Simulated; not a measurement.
# Lattice dynamics of K (Im-3m, 1 atom in the cell)

Task: relax K (Im-3m, 1 atom in the cell), then find its harmonic phonons.

Program: an electronic-structure code. Level of theory: DFT PBEsol, scalar-relativistic, plane waves, PAW; PAW set soft_1. Results are calculated unless marked as measured.

The database entry behind the starting cell lists a temperature near 5 K, so it need not match the best structure at ambient conditions.

## (1) Starting point

The structure is cubic, space group Im-3m (No. 229). The conventional cell has a = 5.225 Å, b = 5.225 Å, c = 5.225 Å, α = 90.00°, β = 90.00°, γ = 90.00°. Nearest to K lie 8 K at 4.52 Å.

As a file:

```cif
data_structure
_symmetry_space_group_name_H-M 'P 1'
_symmetry_Int_Tables_number 1
_cell_length_a 4.5250
_cell_length_b 4.5250
_cell_length_c 4.5250
_cell_angle_alpha 109.471
_cell_angle_beta 109.471
_cell_angle_gamma 109.471
_cell_volume 71.32
loop_
_atom_site_label
_atom_site_type_symbol
_atom_site_fract_x
_atom_site_fract_y
_atom_site_fract_z
_atom_site_occupancy
K1 K 0.00000 0.00000 0.00000 1
```

## (2) Relaxation

The cell and atoms are relaxed, since residual forces and stress would shift the frequencies.

The input, input.yaml:

```yaml
crystal:
  lattice:
    - [-2.6125, 2.6125, 2.6125]
    - [2.6125, -2.6125, 2.6125]
    - [2.6125, 2.6125, -2.6125]
  atoms:
    - { symbol: K, position: [0.0, 0.0, 0.0] }
kpoints:
  mp_grid: { grid: [14, 14, 14] }
hamiltonian:
  xc: pbesol
  pseudopotentials: { kind: paw, paw: { folder: soft_1 }, xc_functional: pbe }
scf:
  occupations: { method: gaussian, width: 0.1 }
output:
  forces: true
  stress: true
  eigenvalues: true
relax:
  adjacent_minimum: "off"
  f_tol: 0.005
  max_steps: 80
  cell: { stress_tol: 0.05 }
```

Run with:

```bash
dft run input.yaml --threads 4 --pin off --max-ram 7168MiB --backend cpu --events-out ev --progress --plain --runs-dir out
```

Numbers of over 12 decimals in the logs are rounded to 6 here.

The log of the run:

```text
Engine: dft, aarch64-unknown-linux-gnu
Pseudopotentials: kind: paw
Pseudopotential: K, paw, valence charge 9, recommended cutoff 420 eV (normal), soft_1/K.paw
Functional definition: PBEsol
  exchange = pbesol_x
  correlation = pbesol_c
Crystal: 1 atoms, lattice volume = 71.323 Å³
Basis set: ecut = 420 eV, 1433 PW (Γ), exchange–correlation on 64×64×64 points (8 copies of the dense FFT grid, shifted against one another)
Bands: 9, of which v1, the nominal top of the filled ones, is band 5 counted from 1 (4 counted from 0)
Symmetry: 48 space group operations
Space group: Im-3m (ITA 229), of the structure as read, at distance tolerance 4.1e-5 Å
k-points: 104 of 2744
Non-local potential: K, projectors of the file, l = 0: 3, l = 1: 2, l = 2: 2
PAW form: soft (Blöchl's): semilocal exchange-correlation on the pseudo side does not see the compensation charge
PAW frozen core: K, regenerated for the run's functional, and the local potential with it (the file was generated under x = pbe(κ = 0.804, μ = 0.219515), c = pbe(β = 0.066725))
PAW one-centre angular grid: K, 110 points (default); XC on 64 Gauss nodes
Initial density: superposition of atomic densities (chi_scale 0.1, normalization cell)
Initial wavefunctions: pseudopotential atomic-orbital guess
Functional: x = pbesol(κ = 0.804, μ = 0.123457), c = pbesol(β = 0.046)
SCF iter   1: F=—  HF=-1516.039766 eV  |F-HF|=—  |Δ(HF+E_count)|=         —  Δρ=4.17e-3  dr2=2.49e-2  ethr=3.10e-3  ⟨swp⟩=5.1  Hψ=6809  notcnv=0
preconditioner: auto → Kerker (q_TF=auto, 1.932 Å⁻¹)  [metal: Δε(μ)=0.043 eV  Ē_g=4.142 eV  σ=0.100 eV  W_gap=0.24  n_scr=12 (ndim 8)  ℏωp=4.4 eV  f_vac=0.000  D(μ)=0.83/eV (n_scr^D=0)]
SCF iter   2: F=—  HF=-1516.033526 eV  |F-HF|=—  |Δ(HF+E_count)|=   6.24e-3  Δρ=2.18e-3  dr2=9.88e-3  ethr=2.77e-4  ⟨swp⟩=1.6  Hψ=1881  notcnv=0  defer=14
SCF iter   3: F=—  HF=-1516.031016 eV  |F-HF|=—  |Δ(HF+E_count)|=   2.51e-3  Δρ=8.42e-4  dr2=1.36e-3  ethr=1.10e-4  ⟨swp⟩=2.8  Hψ=1384  notcnv=0  defer=18
SCF iter   4: F=—  HF=-1516.030919 eV  |F-HF|=—  |Δ(HF+E_count)|=   9.67e-5  Δρ=1.45e-4  dr2=1.32e-5  ethr=1.52e-5  ⟨swp⟩=2.1  Hψ=1227  notcnv=0  defer=18
SCF iter   5: F=—  HF=-1516.030925 eV  |F-HF|=—  |Δ(HF+E_count)|=   5.18e-6  Δρ=2.77e-5  dr2=4.40e-7  ethr=1.47e-7  ⟨swp⟩=2.5  Hψ=1376  notcnv=0  defer=18
SCF iter   6: F=-1516.030925 eV  HF=-1516.030925 eV  |F-HF|=2.93e-8  |Δ(HF+E_count)|=   4.65e-7  Δρ=4.83e-6  dr2=2.03e-8  ethr=1.11e-9  ⟨swp⟩=6.9  Hψ=5447  notcnv=0
SCF 1 converged in 6 iterations: F = -1516.030925 eV  dr2 = 2.03e-8
  greatest PAW one-centre occupation: 0.987 electrons in one spin orbital (limit 2), on the K atom at site 0 (counted from 0), in its partial waves of l = 0
relax step   1: F+E_penalty+E_count = -1516.03092513 eV  Δ(F+E_penalty+E_count) = +0.000e0 eV  max|allowed force component| = 0.000e0 eV/Å  Δτ_max = 0.0000 Å  P = -0.021 GPa  Ω = 71.323 Å³  (6 SCF iters, dr2 threshold 1.00e-7 eV, accepted)
Initial density: handed on by an earlier stage of this run
Initial wavefunctions: pseudopotential atomic-orbital guess (no wavefunctions were taken with the density)
iter 1 solved again at ethr=1.74e-7 eV; its pass at ethr=3.10e-3 eV (dr2=1.56e-5 eV) is discarded
SCF iter   1: F=—  HF=-1516.030925 eV  |F-HF|=—  |Δ(HF+E_count)|=         —  Δρ=4.86e-6  dr2=2.01e-8  ethr=1.74e-7  ⟨swp⟩=3.5  Hψ=9834  notcnv=0
preconditioner: auto → Kerker (q_TF=auto, 1.932 Å⁻¹)  [metal: Δε(μ)=0.043 eV  Ē_g=4.100 eV  σ=0.100 eV  W_gap=0.24  n_scr=12 (ndim 8)  ℏωp=4.4 eV  f_vac=0.000  D(μ)=0.83/eV (n_scr^D=0)]
SCF iter   2: F=—  HF=-1516.030925 eV  |F-HF|=—  |Δ(HF+E_count)|=   2.94e-7  Δρ=3.23e-6  dr2=9.85e-9  ethr=2.24e-10  ⟨swp⟩=2.0  Hψ=1220  notcnv=0
SCF iter   3: F=—  HF=-1516.030925 eV  |F-HF|=—  |Δ(HF+E_count)|=   1.59e-8  Δρ=4.13e-7  dr2=1.26e-10  ethr=1.09e-10  ⟨swp⟩=2.5  Hψ=1308  notcnv=0
SCF iter   4: F=—  HF=-1516.030925 eV  |F-HF|=—  |Δ(HF+E_count)|=  6.75e-11  Δρ=1.30e-7  dr2=1.31e-11  ethr=1.00e-12  ⟨swp⟩=5.6  Hψ=3569  notcnv=0
SCF iter   5: F=-1516.030925 eV  HF=-1516.030925 eV  |F-HF|=9.09e-13  |Δ(HF+E_count)|=  3.64e-12  Δρ=4.21e-8  dr2=2.93e-12  ethr=1.00e-12  ⟨swp⟩=4.0  Hψ=2663  notcnv=0
SCF 2 converged in 5 iterations: F = -1516.030925 eV  dr2 = 2.93e-12
relax step   2: F+E_penalty+E_count = -1516.03092513 eV  Δ(F+E_penalty+E_count) = -3.210e-9 eV  max|allowed force component| = 0.000e0 eV/Å  Δτ_max = 0.0000 Å  P = -0.021 GPa  Ω = 71.323 Å³  stress off target by 2.14e-2 GPa  SCF on the basis re-selected at this cell (its energy is not comparable with the rows above)  (5 SCF iters)
basis re-selected at this cell: Δ(F+E_penalty+E_count) = -3.210e-9 eV, ΔP = -0.000 GPa vs the last step (what re-selecting the basis moved, of the pressure what is left beyond the Pulay correction that the steps carried, after the strain that the cell walked since its last selection, with what the two solves' SCF thresholds leave and, on support functions, any second-order correction that the steps lacked; it is no measure of the basis error at this ecutwfc). This SCF's stress stands 2.14e-2 GPa from its target on what of the cell is left free (relax.cell.stress_tol is 5.00e-2 GPa) and its largest allowed force component is 0.00e0 eV/Å (relax.f_tol is 5.00e-3 eV/Å): [rest of the remark cut]
SCF converged after 5 iterations
Free energy (F): -1516.030925 eV
Harris-Foulkes:  -1516.030925 eV  (|F-HF|=9.09e-13)
Internal energy: -1516.026787 eV  (E = F + TS)
E sigma→0 (E₀):  -1516.028856 eV
Entropy (-TS):   -0.004138 eV (-4.138 meV/atom)
Fermi energy:    1.829320 eV
--- Per-component energies (eV) ---
  E_band       = -141.348150
  E_kinetic    = 252.565146
  E_local      = -748.547558  (includes V_loc(G=0)·N_el)
  E_nonlocal   = 13.940032
  E_hartree    = 266.375818
  E_xc         = -132.173544
  E_vxc        = -162.100654  (∫ρ·V_xc dr)
  E_paw        = -762.103425  (= ΣΔE_a)
  E_vpaw       = -29.956781  (= ΣTr[D̂ρ^β])
  E_aug_tail   = -0.000004  (compensation charges beyond the density's cutoff)
  E_ewald      = -406.191138
  E_core_change = 0.107885  (= ΣΔE_core)
  E_smearing   = -0.004138  (= −TS)
  E_closure    = 0.000000  (closes the sum)
  Σ components = -1516.030925   (vs F -1516.030925, Δ=0.00e0)
--- Forces (eV/Å), atoms counted from 1 ---
  atom   1  K     -0.00000000     0.00000000    -0.00000000
  max |Σ_I F_I| component: 9.86e-32 eV/Å
--- Stress (GPa, compression-positive) ---
       -0.021433       0.000000       0.000000
        0.000000      -0.021433      -0.000000
        0.000000       0.000000      -0.021433
  P = ⅓ Tr σ = -0.0214 GPa (-0.214 kbar)
--- Band table (eV; the first three rows and the last of 104) ---
  k-point 0: bands = ["-30.1382", "-13.6486", "-13.6486", "-13.6486", "-0.3665", "6.1526", "6.1526", "6.1526", "7.0791"]
  k-point 1: bands = ["-30.1380", "-13.6525", "-13.6499", "-13.6486", "-0.3013", "6.0619", "6.0670", "6.2046", "6.9516"]
  k-point 2: bands = ["-30.1373", "-13.6632", "-13.6535", "-13.6486", "-0.1080", "5.7002", "5.8546", "6.3594", "6.8323"]
  k-point 103: bands = ["-30.1296", "-13.7037", "-13.7037", "-13.7037", "3.4970", "3.4970", "5.3796", "5.3796", "5.3796"]
--- Relaxed structure (1 steps of the walk, 1 accepted, 1 SCFs on fresh bases) ---
  F+E_penalty+E_count = -1516.03092513 eV   max|allowed force component| = 0.000e0 eV/Å   (the final SCF, on the basis selected at the relaxed cell)
  cell:  # Å, volume = 71.3229 Å³
    - [-2.6125, 2.6125, 2.6125]
    - [2.6125, -2.6125, 2.6125]
    - [2.6125, 2.6125, -2.6125]
  atoms:
    - { symbol: K, position: [0.0, 0.0, 0.0] }
```

It took 1.9 s on 4 threads of Arm Neoverse V2, shared host; peak memory 0.37 GiB; 6.8 s of CPU time.

Little changed from the start: no atom moved by 0.005 Å and no cell edge by 0.1 %.

This step gave:

| Property | Result |
| --- | --- |
| pressure | -0.02143 GPa |
| volume per atom | 71.32 Å³ |
| gap on the k-mesh | 0 eV |

In this step the volume went from 71.32 to 71.32 Å³/atom.

## (3) Tight relaxation

Phonons need a cell at rest on their own settings, so the relaxation is repeated with tight tolerances on forces and stress on the k mesh and occupations of the first response run.

input.yaml, the sections that differ from step 2:

```yaml
kpoints:
  mp_grid: { grid: [16, 16, 16] }
scf:
  occupations: { method: methfessel_paxton, width: 0.2 }
relax:
  adjacent_minimum: "off"
  f_tol: 0.001
  max_steps: 60
  cell: { stress_tol: 0.01 }
# crystal, hamiltonian, output: as in step 2
```

The log of the run:

```text
[...]
Crystal: 1 atoms, lattice volume = 71.323 Å³
Basis set: ecut = 420 eV, 1433 PW (Γ), exchange–correlation on 64×64×64 points (8 copies of the dense FFT grid, shifted against one another)
Bands: 9, of which v1, the nominal top of the filled ones, is band 5 counted from 1 (4 counted from 0)
Symmetry: 48 space group operations
[...]
k-points: 145 of 4096
[...]
0.000000       0.000000       0.000268
  P = ⅓ Tr σ = 0.0003 GPa (0.003 kbar)
--- Band table (eV; the first three rows and the last of 145) ---
[...]
--- Relaxed structure (3 steps of the walk, 3 accepted, 1 SCFs on fresh bases) ---
[...]
cell:  # Å, volume = 70.8459 Å³
    - [-2.606664, 2.606664, 2.606664]
    - [2.606664, -2.606664, 2.606664]
    - [2.606664, 2.606664, -2.606664]
  atoms:
    - { symbol: K, position: [0.0, 0.0, 0.0] }
[key lines of the parts left out:]
SCF converged after 5 iterations
Free energy (F): -1516.029155 eV
Fermi energy:    1.869251 eV
```

Wall time 4.3 s (4 threads); peak memory 0.41 GiB.

Step by step:

```
step  energy less that of the first step (eV)  largest force component (eV/Å)  pressure (GPa)  volume (Å³)
   1                                   0.0000                          0.0000           -0.02        71.32
   2                                   0.0000                          0.0000           -0.02        71.27
   3                                   0.0000                          0.0000            0.00        70.85
  4*                                   0.0000                          0.0000            0.00        70.85
```

Relaxation steps marked * repeat the geometry before them on a plane-wave basis chosen anew for their cell, so energy and pressure can jump there.

| conventional cell, symmetrised | before | after | change |
| --- | --- | --- | --- |
| a (Å) | 5.225 | 5.213 | -0.2 % |
| b (Å) | 5.225 | 5.213 | -0.2 % |
| c (Å) | 5.225 | 5.213 | -0.2 % |
| volume (Å³/atom) | 71.32 | 70.85 | -0.7 % |

Final coordinates:

```cif
data_structure
_symmetry_space_group_name_H-M 'P 1'
_symmetry_Int_Tables_number 1
_cell_length_a 4.5149
_cell_length_b 4.5149
_cell_length_c 4.5149
_cell_angle_alpha 109.471
_cell_angle_beta 109.471
_cell_angle_gamma 109.471
_cell_volume 70.85
loop_
_atom_site_label
_atom_site_type_symbol
_atom_site_fract_x
_atom_site_fract_y
_atom_site_fract_z
_atom_site_occupancy
K1 K 0.00000 0.00000 0.00000 1
```

This step gave:

* pressure: 2.68e-4 GPa
* volume per atom: 70.85 Å³

The forces vanish by symmetry and the pressure is 0.000 GPa, within the tolerances set. The cell now holds 70.85 Å³/atom.

(Continued in part 2 of 2.)

[Logs are printed without paths, hosts, clocks, repeated set-up lines and the standing remarks that a program may print on its own settings, such as how far it seeks lower states.]

[Hosts, paths, dates, database ids (printed as entryN), source tags and the programs' standing remarks are cut or masked in the printed files.]
